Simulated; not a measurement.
# Carriers in Ta2O5, part 3 of 4

Aim: where do the bands of Ta2O5 have their extrema, how heavy are electrons and holes, and what Seebeck coefficient follows?

DFT PBEsol, scalar-relativistic, plane waves, PAW; PAW set soft_1.

So far, gap on the ground-state mesh (eV): step 2 (a first look on a coarse mesh) 2.53; step 3 (relaxing cell and atoms, k-mesh 6×6×4, smearing width 0.02 eV) 2.22.

## 5. Tight relaxation

The runs that follow take small differences, which need a base closer to rest than an ordinary relaxation gives.

Contents of input.yaml:

```yaml
crystal:
  lattice:
    - [3.8285977581, 0.0049645907, -0.2749239383]
    - [-0.0034396758, 3.8651568242, 0.0223612381]
    - [-1.4494843227, -0.0634369509, 6.6158634937]
  atoms:
    - { symbol: Ta, position: [0.8518878955, 0.0169240413, 1.0538192534] }
    - { symbol: Ta, position: [0.559525857, 0.9830984408, 0.4690498782] }
    - { symbol: O, position: [0.8552001712, 0.5050814003, 1.0605263501] }
    - { symbol: O, position: [0.5562392175, 0.4949116267, 0.4623351601] }
    - { symbol: O, position: [0.3908275644, 0.0009042732, 0.131693137] }
    - { symbol: O, position: [1.0205887101, 0.99908441, 0.3911460111] }
    - { symbol: O, position: [0.7057305843, -4.1924e-06, 0.7614302101] }
kpoints:
  mp_grid: { grid: [6, 6, 6] }
hamiltonian:
  xc: pbesol
  pseudopotentials: { kind: paw, paw: { folder: soft_1 }, xc_functional: pbe }
scf:
  occupations: { method: fixed }
output:
  forces: true
  stress: true
  eigenvalues: true
basis:
  ecutwfc: 600.0
relax:
  adjacent_minimum: "off"
  f_tol: 0.001
  max_steps: 60
  cell: { stress_tol: 0.01 }
```

Run with:

```console
> dft run input.yaml --threads 4 --pin off --max-ram 16384MiB --backend cpu --events-out ev --progress --plain --runs-dir out
```

Numbers of over 12 decimals in the logs are rounded to 6 here.

What it wrote:

```text
[...]
Crystal: 7 atoms, lattice volume = 96.367 Å³
Basis set: ecut = 600 eV, 3217 PW (Γ), exchange–correlation on 64×64×120 points (8 copies of the dense FFT grid, shifted against one another)
Bands: 35, of which v1, the nominal top of the filled ones, is band 28 counted from 1 (27 counted from 0)
Symmetry: 1 space group operations
[...]
k-points: 112 of 216 (time reversal used)
[...]
- [-1.449509, -0.063451, 6.615720]
  atoms:
    - { symbol: Ta, position: [0.851892, 0.016917, 1.053825] }
    - { symbol: Ta, position: [0.559525, 0.983105, 0.469042] }
    - { symbol: O, position: [0.855204, 0.505075, 1.060523] }
    - { symbol: O, position: [0.556234, 0.494919, 0.462332] }
    - { symbol: O, position: [0.390825, 0.000896632, 0.131691] }
    - { symbol: O, position: [1.020599, 0.999094, 0.391158] }
    - { symbol: O, position: [0.705722, -6.692254933911637e-6, 0.761428] }
[key lines of the parts left out:]
SCF converged after 8 iterations
Free energy (F): -22426.493084 eV
Fermi energy:    6.935442 eV
P = ⅓ Tr σ = 0.0005 GPa (0.005 kbar)
```

Wall time 61 s (4 threads of Arm Neoverse V1, shared host); peak memory 0.78 GiB; 4 min of CPU time.

Little changed from the start: no atom moved by 0.005 Å and no cell edge by 0.1 %.

This step gave:

```
pressure                            : 5.19e-4 GPa
direct gap on the ground-state mesh : 2.894 eV
```

## 6. Band mesh and path

A mesh of 6×6×6 points at fixed density shows where the extrema lie and feeds the interpolation.

Contents of input.yaml:

```yaml
crystal:
  lattice:
    - [3.8286997923, 0.0049886043, -0.2749094326]
    - [-0.0034156674, 3.8651541696, 0.0223580206]
    - [-1.4495085529, -0.0634506109, 6.6157202442]
  atoms:
    - { symbol: Ta, position: [0.8518923596, 0.0169165597, 1.0538249711] }
    - { symbol: Ta, position: [0.5595247726, 0.9831053275, 0.469042059] }
    - { symbol: O, position: [0.8552035849, 0.505075345, 1.0605228311] }
    - { symbol: O, position: [0.5562337301, 0.4949188831, 0.462332499] }
    - { symbol: O, position: [0.3908251666, 0.0008966322, 0.1316913852] }
    - { symbol: O, position: [1.0205986948, 0.9990939448, 0.3911580663] }
    - { symbol: O, position: [0.7057216915, -6.6923e-06, 0.7614281883] }
kpoints:
  mp_grid: { grid: [6, 6, 6] }
  band_path:
    path:
      - [[0.0, 0.0, 0.0], [0.54365827, 2.01e-06, -0.27182913]]
      - [[0.45632392, 1.69e-06, 0.27183804], [-1.781e-05, 0.0, 0.5000089], [0.0, 0.0, 0.0], [-1.781e-05, -0.5, 0.5000089], [0.45686368, -0.49999831, 0.27156816]]
      - [[0.54311852, -0.49999799, -0.27155926], [0.0, -0.5, 0.0], [0.0, 0.0, 0.0]]
      - [[0.4999911, -0.49999815, 4.45e-06], [0.0, 0.0, 0.0], [0.4999911, 1.85e-06, 4.45e-06]]
    npoints: 8
hamiltonian:
  xc: pbesol
  pseudopotentials: { kind: paw, paw: { folder: soft_1 }, xc_functional: pbe }
scf:
  occupations: { method: gaussian, width: 0.01 }
  n_extra_bands: 13
output:
  eigenvalues: true
  boltztrap: { nscf_kmesh: [6, 6, 6] }
basis:
  ecutwfc: 600.0
checkpoint:
  read: start.run
  write: ck
  compress: false
  write_wavefunctions: false
  write_every: 100000
```

What it wrote:

```text
Warning: checkpoint.read: basis.xc_grid differs: saved 2, current 1 (points along each axis for each point of the dense box; where the key is left out runs that use forces, runs that use the stress, dielectric runs by a finite field, finite-displacement phonons, runs of phonons.displacement_patterns under a GGA or a meta-GGA, phonons by method: dfpt, dielectric runs by the response, runs on support functions, runs on [...]
[...]
Crystal: 7 atoms, lattice volume = 96.368 Å³
Basis set: ecut = 600 eV, 3217 PW (Γ)
Bands: 41, of which v1, the nominal top of the filled ones, is band 28 counted from 1 (27 counted from 0)
Symmetry: 1 space group operations
[...]
k-points: 112 of 216 (time reversal used)
[...]
SCF iter   2: F=-22426.493164 eV  HF=-22426.493164 eV  |F-HF|=5.42e-10  |Δ(HF+E_count)|=   9.78e-7  Δρ=1.60e-6  dr2=4.47e-10  ethr=2.76e-12  ⟨swp⟩=5.9  Hψ=13095  notcnv=0
SCF 1 converged in 2 iterations: F = -22426.493164 eV  dr2 = 4.47e-10
[...]
NSCF: frozen V_eff on 76 k-points
[...]
SCF converged after 2 iterations
Free energy (F): -22426.493164 eV
[...]
Internal energy: -22426.493164 eV  (E = F + TS)
E sigma→0 (E₀):  -22426.493164 eV
Fermi energy:    8.047387 eV
[...]
--- Band table (eV; the first three rows and the last of 112) ---
  k-point 0: bands = [... 24 lower, 6.0148, 6.1224, 6.2872, 6.3404, 9.2348, 9.6080, 9.8303, 11.2852, ... 9 higher]
  k-point 1: bands = [... 24 lower, 6.0156, 6.0703, 6.2625, 6.3016, 9.2139, 9.6320, 9.8071, 11.2505, ... 9 higher]
  k-point 2: bands = [... 24 lower, 5.9466, 6.0188, 6.1935, 6.2202, 9.1765, 9.6762, 9.7662, 11.1762, ... 9 higher]
  k-point 111: bands = [... 24 lower, 4.9805, 6.3132, 6.8192, 6.9353, 10.2060, 12.0007, 12.5710, 13.1736, ... 9 higher]
```

The job ended after 36 s (4 threads; peak memory 0.79 GiB).

Numbers from this step:

| Property | Result |
| --- | --- |
| free energy | -22426.4932 eV |

The electronic bands at the labelled points (eV, zero at the Fermi level of the run; v1 is the highest filled band, c1 the lowest empty one):

```csv
point,v4,v3,v2,v1,c1,c2,c3,c4
Γ,-2.03,-1.93,-1.76,-1.71,1.19,1.56,1.78,3.24
halfway,-2.28,-2.05,-2.02,-1.80,1.71,1.96,2.25,2.63
C,-2.24,-2.24,-2.06,-1.89,1.44,2.21,3.00,3.55
jump to C2,-2.24,-2.24,-2.06,-1.89,1.44,2.21,3.00,3.55
halfway,-2.24,-2.07,-1.98,-1.90,1.27,2.25,2.32,2.84
Y2,-2.03,-2.02,-1.92,-1.87,1.11,1.65,1.70,3.09
halfway,-2.04,-2.03,-1.81,-1.79,1.15,1.61,1.74,3.17
Γ,-2.03,-1.93,-1.76,-1.71,1.19,1.56,1.78,3.24
halfway,-2.79,-2.69,-2.41,-1.64,2.68,3.14,3.21,3.33
M2,-3.28,-2.92,-2.45,-1.40,3.03,4.42,4.43,4.52
halfway,-3.22,-1.86,-1.73,-1.42,2.34,3.47,4.41,4.78
D,-3.36,-1.70,-1.22,-1.15,2.28,3.83,4.51,5.10
jump to D2,-3.36,-1.70,-1.22,-1.15,2.28,3.83,4.51,5.10
halfway,-2.97,-2.23,-1.62,-1.24,2.05,3.91,4.64,4.76
A,-3.47,-2.90,-2.77,-1.40,3.18,4.38,4.65,4.68
halfway,-3.05,-2.58,-2.50,-1.75,2.76,3.06,3.29,3.48
Γ,-2.03,-1.93,-1.76,-1.71,1.19,1.56,1.78,3.24
jump to L2,-3.07,-1.74,-1.23,-1.11,2.16,3.95,4.52,5.13
halfway,-2.77,-2.03,-1.82,-1.68,2.06,3.15,3.47,3.61
Γ,-2.03,-1.93,-1.76,-1.71,1.19,1.56,1.78,3.24
halfway,-2.27,-2.03,-2.00,-1.82,1.59,2.02,2.34,2.46
V2,-2.27,-2.22,-2.06,-1.87,1.48,2.08,2.94,3.60
```

The path shows an indirect gap of 2.22 eV (valence top at L2, conduction bottom at Y2). The least direct gap is 2.89 eV.

## 7. Locating the extrema

An extremum need not lie on a mesh point. Small steps around each candidate give slope and curvature, and a Newton step moves towards the true extremum.

input.yaml, the sections that differ from step 6:

```yaml
kpoints:
  mp_grid: { grid: [6, 6, 6] }
output:
  eigenvalues: true
  eigenstates:
    kpoints:
      - [0.333333333, 0.0, 0.333333333]
      - [0.38245578, -4.3823e-05, 0.314736052]
      - [0.333397337, 0.049590159, 0.332519258]
      - [0.329806229, 0.000286855, 0.418213419]
      - [0.368113407, 0.03503455, 0.319607432]
      - [0.368022891, -0.035096525, 0.320758708]
      - [0.365574109, 0.000171849, 0.380202354]
      - [0.370562188, -0.000233825, 0.260163785]
      - [0.330884552, 0.035268375, 0.39277698]
      - [0.335872631, 0.034862701, 0.272738411]
      - [0.284210886, 4.3823e-05, 0.351930615]
      - [0.333269329, -0.049590159, 0.334147408]
      - [0.336860438, -0.000286855, 0.248453247]
      - [0.29855326, -0.03503455, 0.347059235]
      - [0.298643776, 0.035096525, 0.345907959]
      - [0.301092557, -0.000171849, 0.286464313]
      - [0.296104478, 0.000233825, 0.406502882]
      - [0.335782115, -0.035268375, 0.273889687]
      - [0.330794036, -0.034862701, 0.393928256]
# crystal, hamiltonian, scf, basis, checkpoint: as in step 6
```

What it wrote:

```text
[...]
Crystal: 7 atoms, lattice volume = 96.368 Å³
Basis set: ecut = 600 eV, 3217 PW (Γ)
Bands: 41, of which v1, the nominal top of the filled ones, is band 28 counted from 1 (27 counted from 0)
Symmetry: 1 space group operations
[...]
k-points: 112 of 216 (time reversal used)
[...]
SCF iter   2: F=-22426.493164 eV  HF=-22426.493164 eV  |F-HF|=5.42e-10  |Δ(HF+E_count)|=   9.78e-7  Δρ=1.60e-6  dr2=4.47e-10  ethr=2.76e-12  ⟨swp⟩=5.9  Hψ=13095  notcnv=0
SCF 1 converged in 2 iterations: F = -22426.493164 eV  dr2 = 4.47e-10
[...]
SCF converged after 2 iterations
Free energy (F): -22426.493164 eV
[...]
Internal energy: -22426.493164 eV  (E = F + TS)
E sigma→0 (E₀):  -22426.493164 eV
Fermi energy:    8.047387 eV
[...]
--- Band table (eV; the first three rows and the last of 112) ---
  k-point 0: bands = [... 24 lower, 6.0148, 6.1224, 6.2872, 6.3404, 9.2348, 9.6080, 9.8303, 11.2852, ... 9 higher]
  k-point 1: bands = [... 24 lower, 6.0156, 6.0703, 6.2625, 6.3016, 9.2139, 9.6320, 9.8071, 11.2505, ... 9 higher]
  k-point 2: bands = [... 24 lower, 5.9466, 6.0188, 6.1935, 6.2202, 9.1765, 9.6762, 9.7662, 11.1762, ... 9 higher]
  k-point 111: bands = [... 24 lower, 4.9805, 6.3132, 6.8192, 6.9353, 10.2060, 12.0007, 12.5710, 13.1736, ... 9 higher]
```

The job ended after 17 s (4 threads; peak memory 0.79 GiB).

## 8. Locating the extrema

input.yaml, the sections that differ from step 7:

```yaml
output:
  eigenvalues: true
  eigenstates:
    kpoints:
      - [0.259459904, -1.472e-06, 0.370286579]
      - [0.275834053, -1.6079e-05, 0.364087486]
      - [0.259481239, 0.016528581, 0.370015221]
      - [0.258284203, 9.4147e-05, 0.398579941]
      - [0.271053262, 0.011676712, 0.365711279]
      - [0.27102309, -0.011700313, 0.366095037]
      - [0.270206829, 5.5812e-05, 0.385909586]
      - [0.271869522, -7.9413e-05, 0.34589673]
      - [0.258643643, 0.011754653, 0.390101128]
      - [0.260306336, 0.011619429, 0.350088272]
      - [0.243085755, 1.3136e-05, 0.376485673]
      - [0.259438569, -0.016531525, 0.370557938]
      - [0.260635605, -9.709e-05, 0.341993217]
      - [0.247866546, -0.011679655, 0.37486188]
      - [0.247896718, 0.01169737, 0.374478121]
      - [0.248712979, -5.8755e-05, 0.354663572]
      - [0.247050286, 7.647e-05, 0.394676429]
      - [0.260276165, -0.011757596, 0.350472031]
      - [0.258613472, -0.011622372, 0.390484887]
# crystal, kpoints, hamiltonian, scf, basis, checkpoint: as in step 7
```

What it wrote:

```text
[...]
Crystal: 7 atoms, lattice volume = 96.368 Å³
Basis set: ecut = 600 eV, 3217 PW (Γ)
Bands: 41, of which v1, the nominal top of the filled ones, is band 28 counted from 1 (27 counted from 0)
Symmetry: 1 space group operations
[...]
k-points: 112 of 216 (time reversal used)
[...]
--- Band table (eV; the first three rows and the last of 112) ---
  k-point 0: bands = [... 24 lower, 6.0148, 6.1224, 6.2872, 6.3404, 9.2348, 9.6080, 9.8303, 11.2852, ... 9 higher]
  k-point 1: bands = [... 24 lower, 6.0156, 6.0703, 6.2625, 6.3016, 9.2139, 9.6320, 9.8071, 11.2505, ... 9 higher]
  k-point 2: bands = [... 24 lower, 5.9466, 6.0188, 6.1935, 6.2202, 9.1765, 9.6762, 9.7662, 11.1762, ... 9 higher]
  k-point 111: bands = [... 24 lower, 4.9805, 6.3132, 6.8192, 6.9353, 10.2060, 12.0007, 12.5710, 13.1736, ... 9 higher]
[key lines of the parts left out:]
SCF converged after 2 iterations
Free energy (F): -22426.493164 eV
Fermi energy:    8.047387 eV
```

Elapsed: 17 s, on 4 threads; peak memory 0.79 GiB.

## 9. Curvature at the band edges

Central differences along 13 directions give the curvature at each extremum. Two step lengths are used, which the caption names.

input.yaml, the sections that differ from step 8:

```yaml
output:
  eigenvalues: true
  eigenstates:
    kpoints:
      - [0.0, 0.0, -0.5]
      - [0.004874852, -4.349e-06, -0.501845572]
      - [6.352e-06, 0.004921267, -0.500080788]
      - [-0.000350026, 2.8467e-05, -0.491576603]
      - [0.003451532, 0.003476786, -0.501362142]
      - [0.00344255, -0.003482937, -0.501247891]
      - [0.003199535, 1.7054e-05, -0.495348775]
      - [0.003694546, -2.3204e-05, -0.507261257]
      [... 204 more points cut here ...]
# crystal, kpoints, hamiltonian, scf, basis, checkpoint: as in step 8
```

What it wrote:

```text
[...]
Crystal: 7 atoms, lattice volume = 96.368 Å³
Basis set: ecut = 600 eV, 3217 PW (Γ)
Bands: 41, of which v1, the nominal top of the filled ones, is band 28 counted from 1 (27 counted from 0)
Symmetry: 1 space group operations
[...]
k-points: 112 of 216 (time reversal used)
[...]
SCF iter   2: F=-22426.493164 eV  HF=-22426.493164 eV  |F-HF|=5.42e-10  |Δ(HF+E_count)|=   9.78e-7  Δρ=1.60e-6  dr2=4.47e-10  ethr=2.76e-12  ⟨swp⟩=5.9  Hψ=13095  notcnv=0
SCF 1 converged in 2 iterations: F = -22426.493164 eV  dr2 = 4.47e-10
[...]
SCF converged after 2 iterations
Free energy (F): -22426.493164 eV
[...]
Internal energy: -22426.493164 eV  (E = F + TS)
E sigma→0 (E₀):  -22426.493164 eV
Fermi energy:    8.047387 eV
[...]
--- Band table (eV; the first three rows and the last of 112) ---
  k-point 0: bands = [... 24 lower, 6.0148, 6.1224, 6.2872, 6.3404, 9.2348, 9.6080, 9.8303, 11.2852, ... 9 higher]
  k-point 1: bands = [... 24 lower, 6.0156, 6.0703, 6.2625, 6.3016, 9.2139, 9.6320, 9.8071, 11.2505, ... 9 higher]
  k-point 2: bands = [... 24 lower, 5.9466, 6.0188, 6.1935, 6.2202, 9.1765, 9.6762, 9.7662, 11.1762, ... 9 higher]
  k-point 111: bands = [... 24 lower, 4.9805, 6.3132, 6.8192, 6.9353, 10.2060, 12.0007, 12.5710, 13.1736, ... 9 higher]
```

Elapsed: 47 s, on 4 threads; peak memory 0.92 GiB.

This step gave:

| Item | Value |
| --- | --- |
| gap | 2.224 eV |
| least direct gap at the extrema | 2.983 eV |

Principal masses from central differences at 0.008 and 0.03 1/Å; none where several bands meet, where no mass tensor could be fitted or where the gap at the point is too small for a parabola. Band extrema:

```csv
band,point,k1,k2,k3,valleys in the zone,degeneracy,E - E_VBM (eV),direct gap there (eV),m1 (m_e),m2 (m_e),m3 (m_e),DOS mass of one valley (m_e),conductivity mass (m_e),non-parabolicity (1/eV)
conduction,Y_2,0,0,-0.5,1,1,2.224,2.983,0.24,0.331,5.54,0.76,0.407,-
conduction,"(0.24,0,-0.62)",0.2361,0,0.382,2,1,2.381,3.172,0.254,1.52,1.93,0.906,0.587,-
valence,L_2,-0.5,-0.5,0,1,1,0,3.27,1.23,1.88,16.2,3.35,2.14,-
valence,"(-0.5,-0.5,0.5)",-0.5,-0.5,-0.5,1,1,-1.00e-4,3.271,1.23,1.88,16.3,3.36,2.14,-
```

Cartesian directions of the cell. Directional masses, by row:

```
      band            point  branch from the edge  offset from the edge (eV)  m along 100 (m_e)  m along 010 (m_e)  m along 001 (m_e)  m along 110 (m_e)  m along 101 (m_e)  m along 011 (m_e)  m along 111 (m_e)
conduction              Y_2                     1                          0              0.333               0.24               5.03               0.28              0.715              0.483              0.446
conduction   (0.24,0,-0.62)                     1                          0               1.92              0.255               1.51              0.449               1.67              0.416               0.56
   valence              L_2                     1                          0               2.19               1.23               7.25               1.55               8.01               2.02               2.65
   valence              L_2                     2                     0.1162               1.59               1.64                  -               1.64               12.9               5.15                4.2
   valence  (-0.5,-0.5,0.5)                     1                          0               2.01               1.23               10.5               1.56               2.39                2.1                1.8
   valence  (-0.5,-0.5,0.5)                     2                     0.1161               1.53               1.64                  -               1.57               4.15               5.51                2.8
```

The refined gap is 2.224 eV, within a few meV of the value on the ground-state mesh. Spin–orbit coupling is left out, and with these heavy atoms it can move the edges and change the masses.

[end of part 3 of 4]

[Launcher and loader lines and one remark on files are left out of these logs.]

[Logs are printed without paths, hosts, clocks, repeated set-up lines and the standing remarks that a program may print on its own settings, such as how far it seeks lower states.]

[Hosts, paths, dates, database ids (printed as entryN), source tags and the programs' standing remarks are cut or masked in the printed files.]
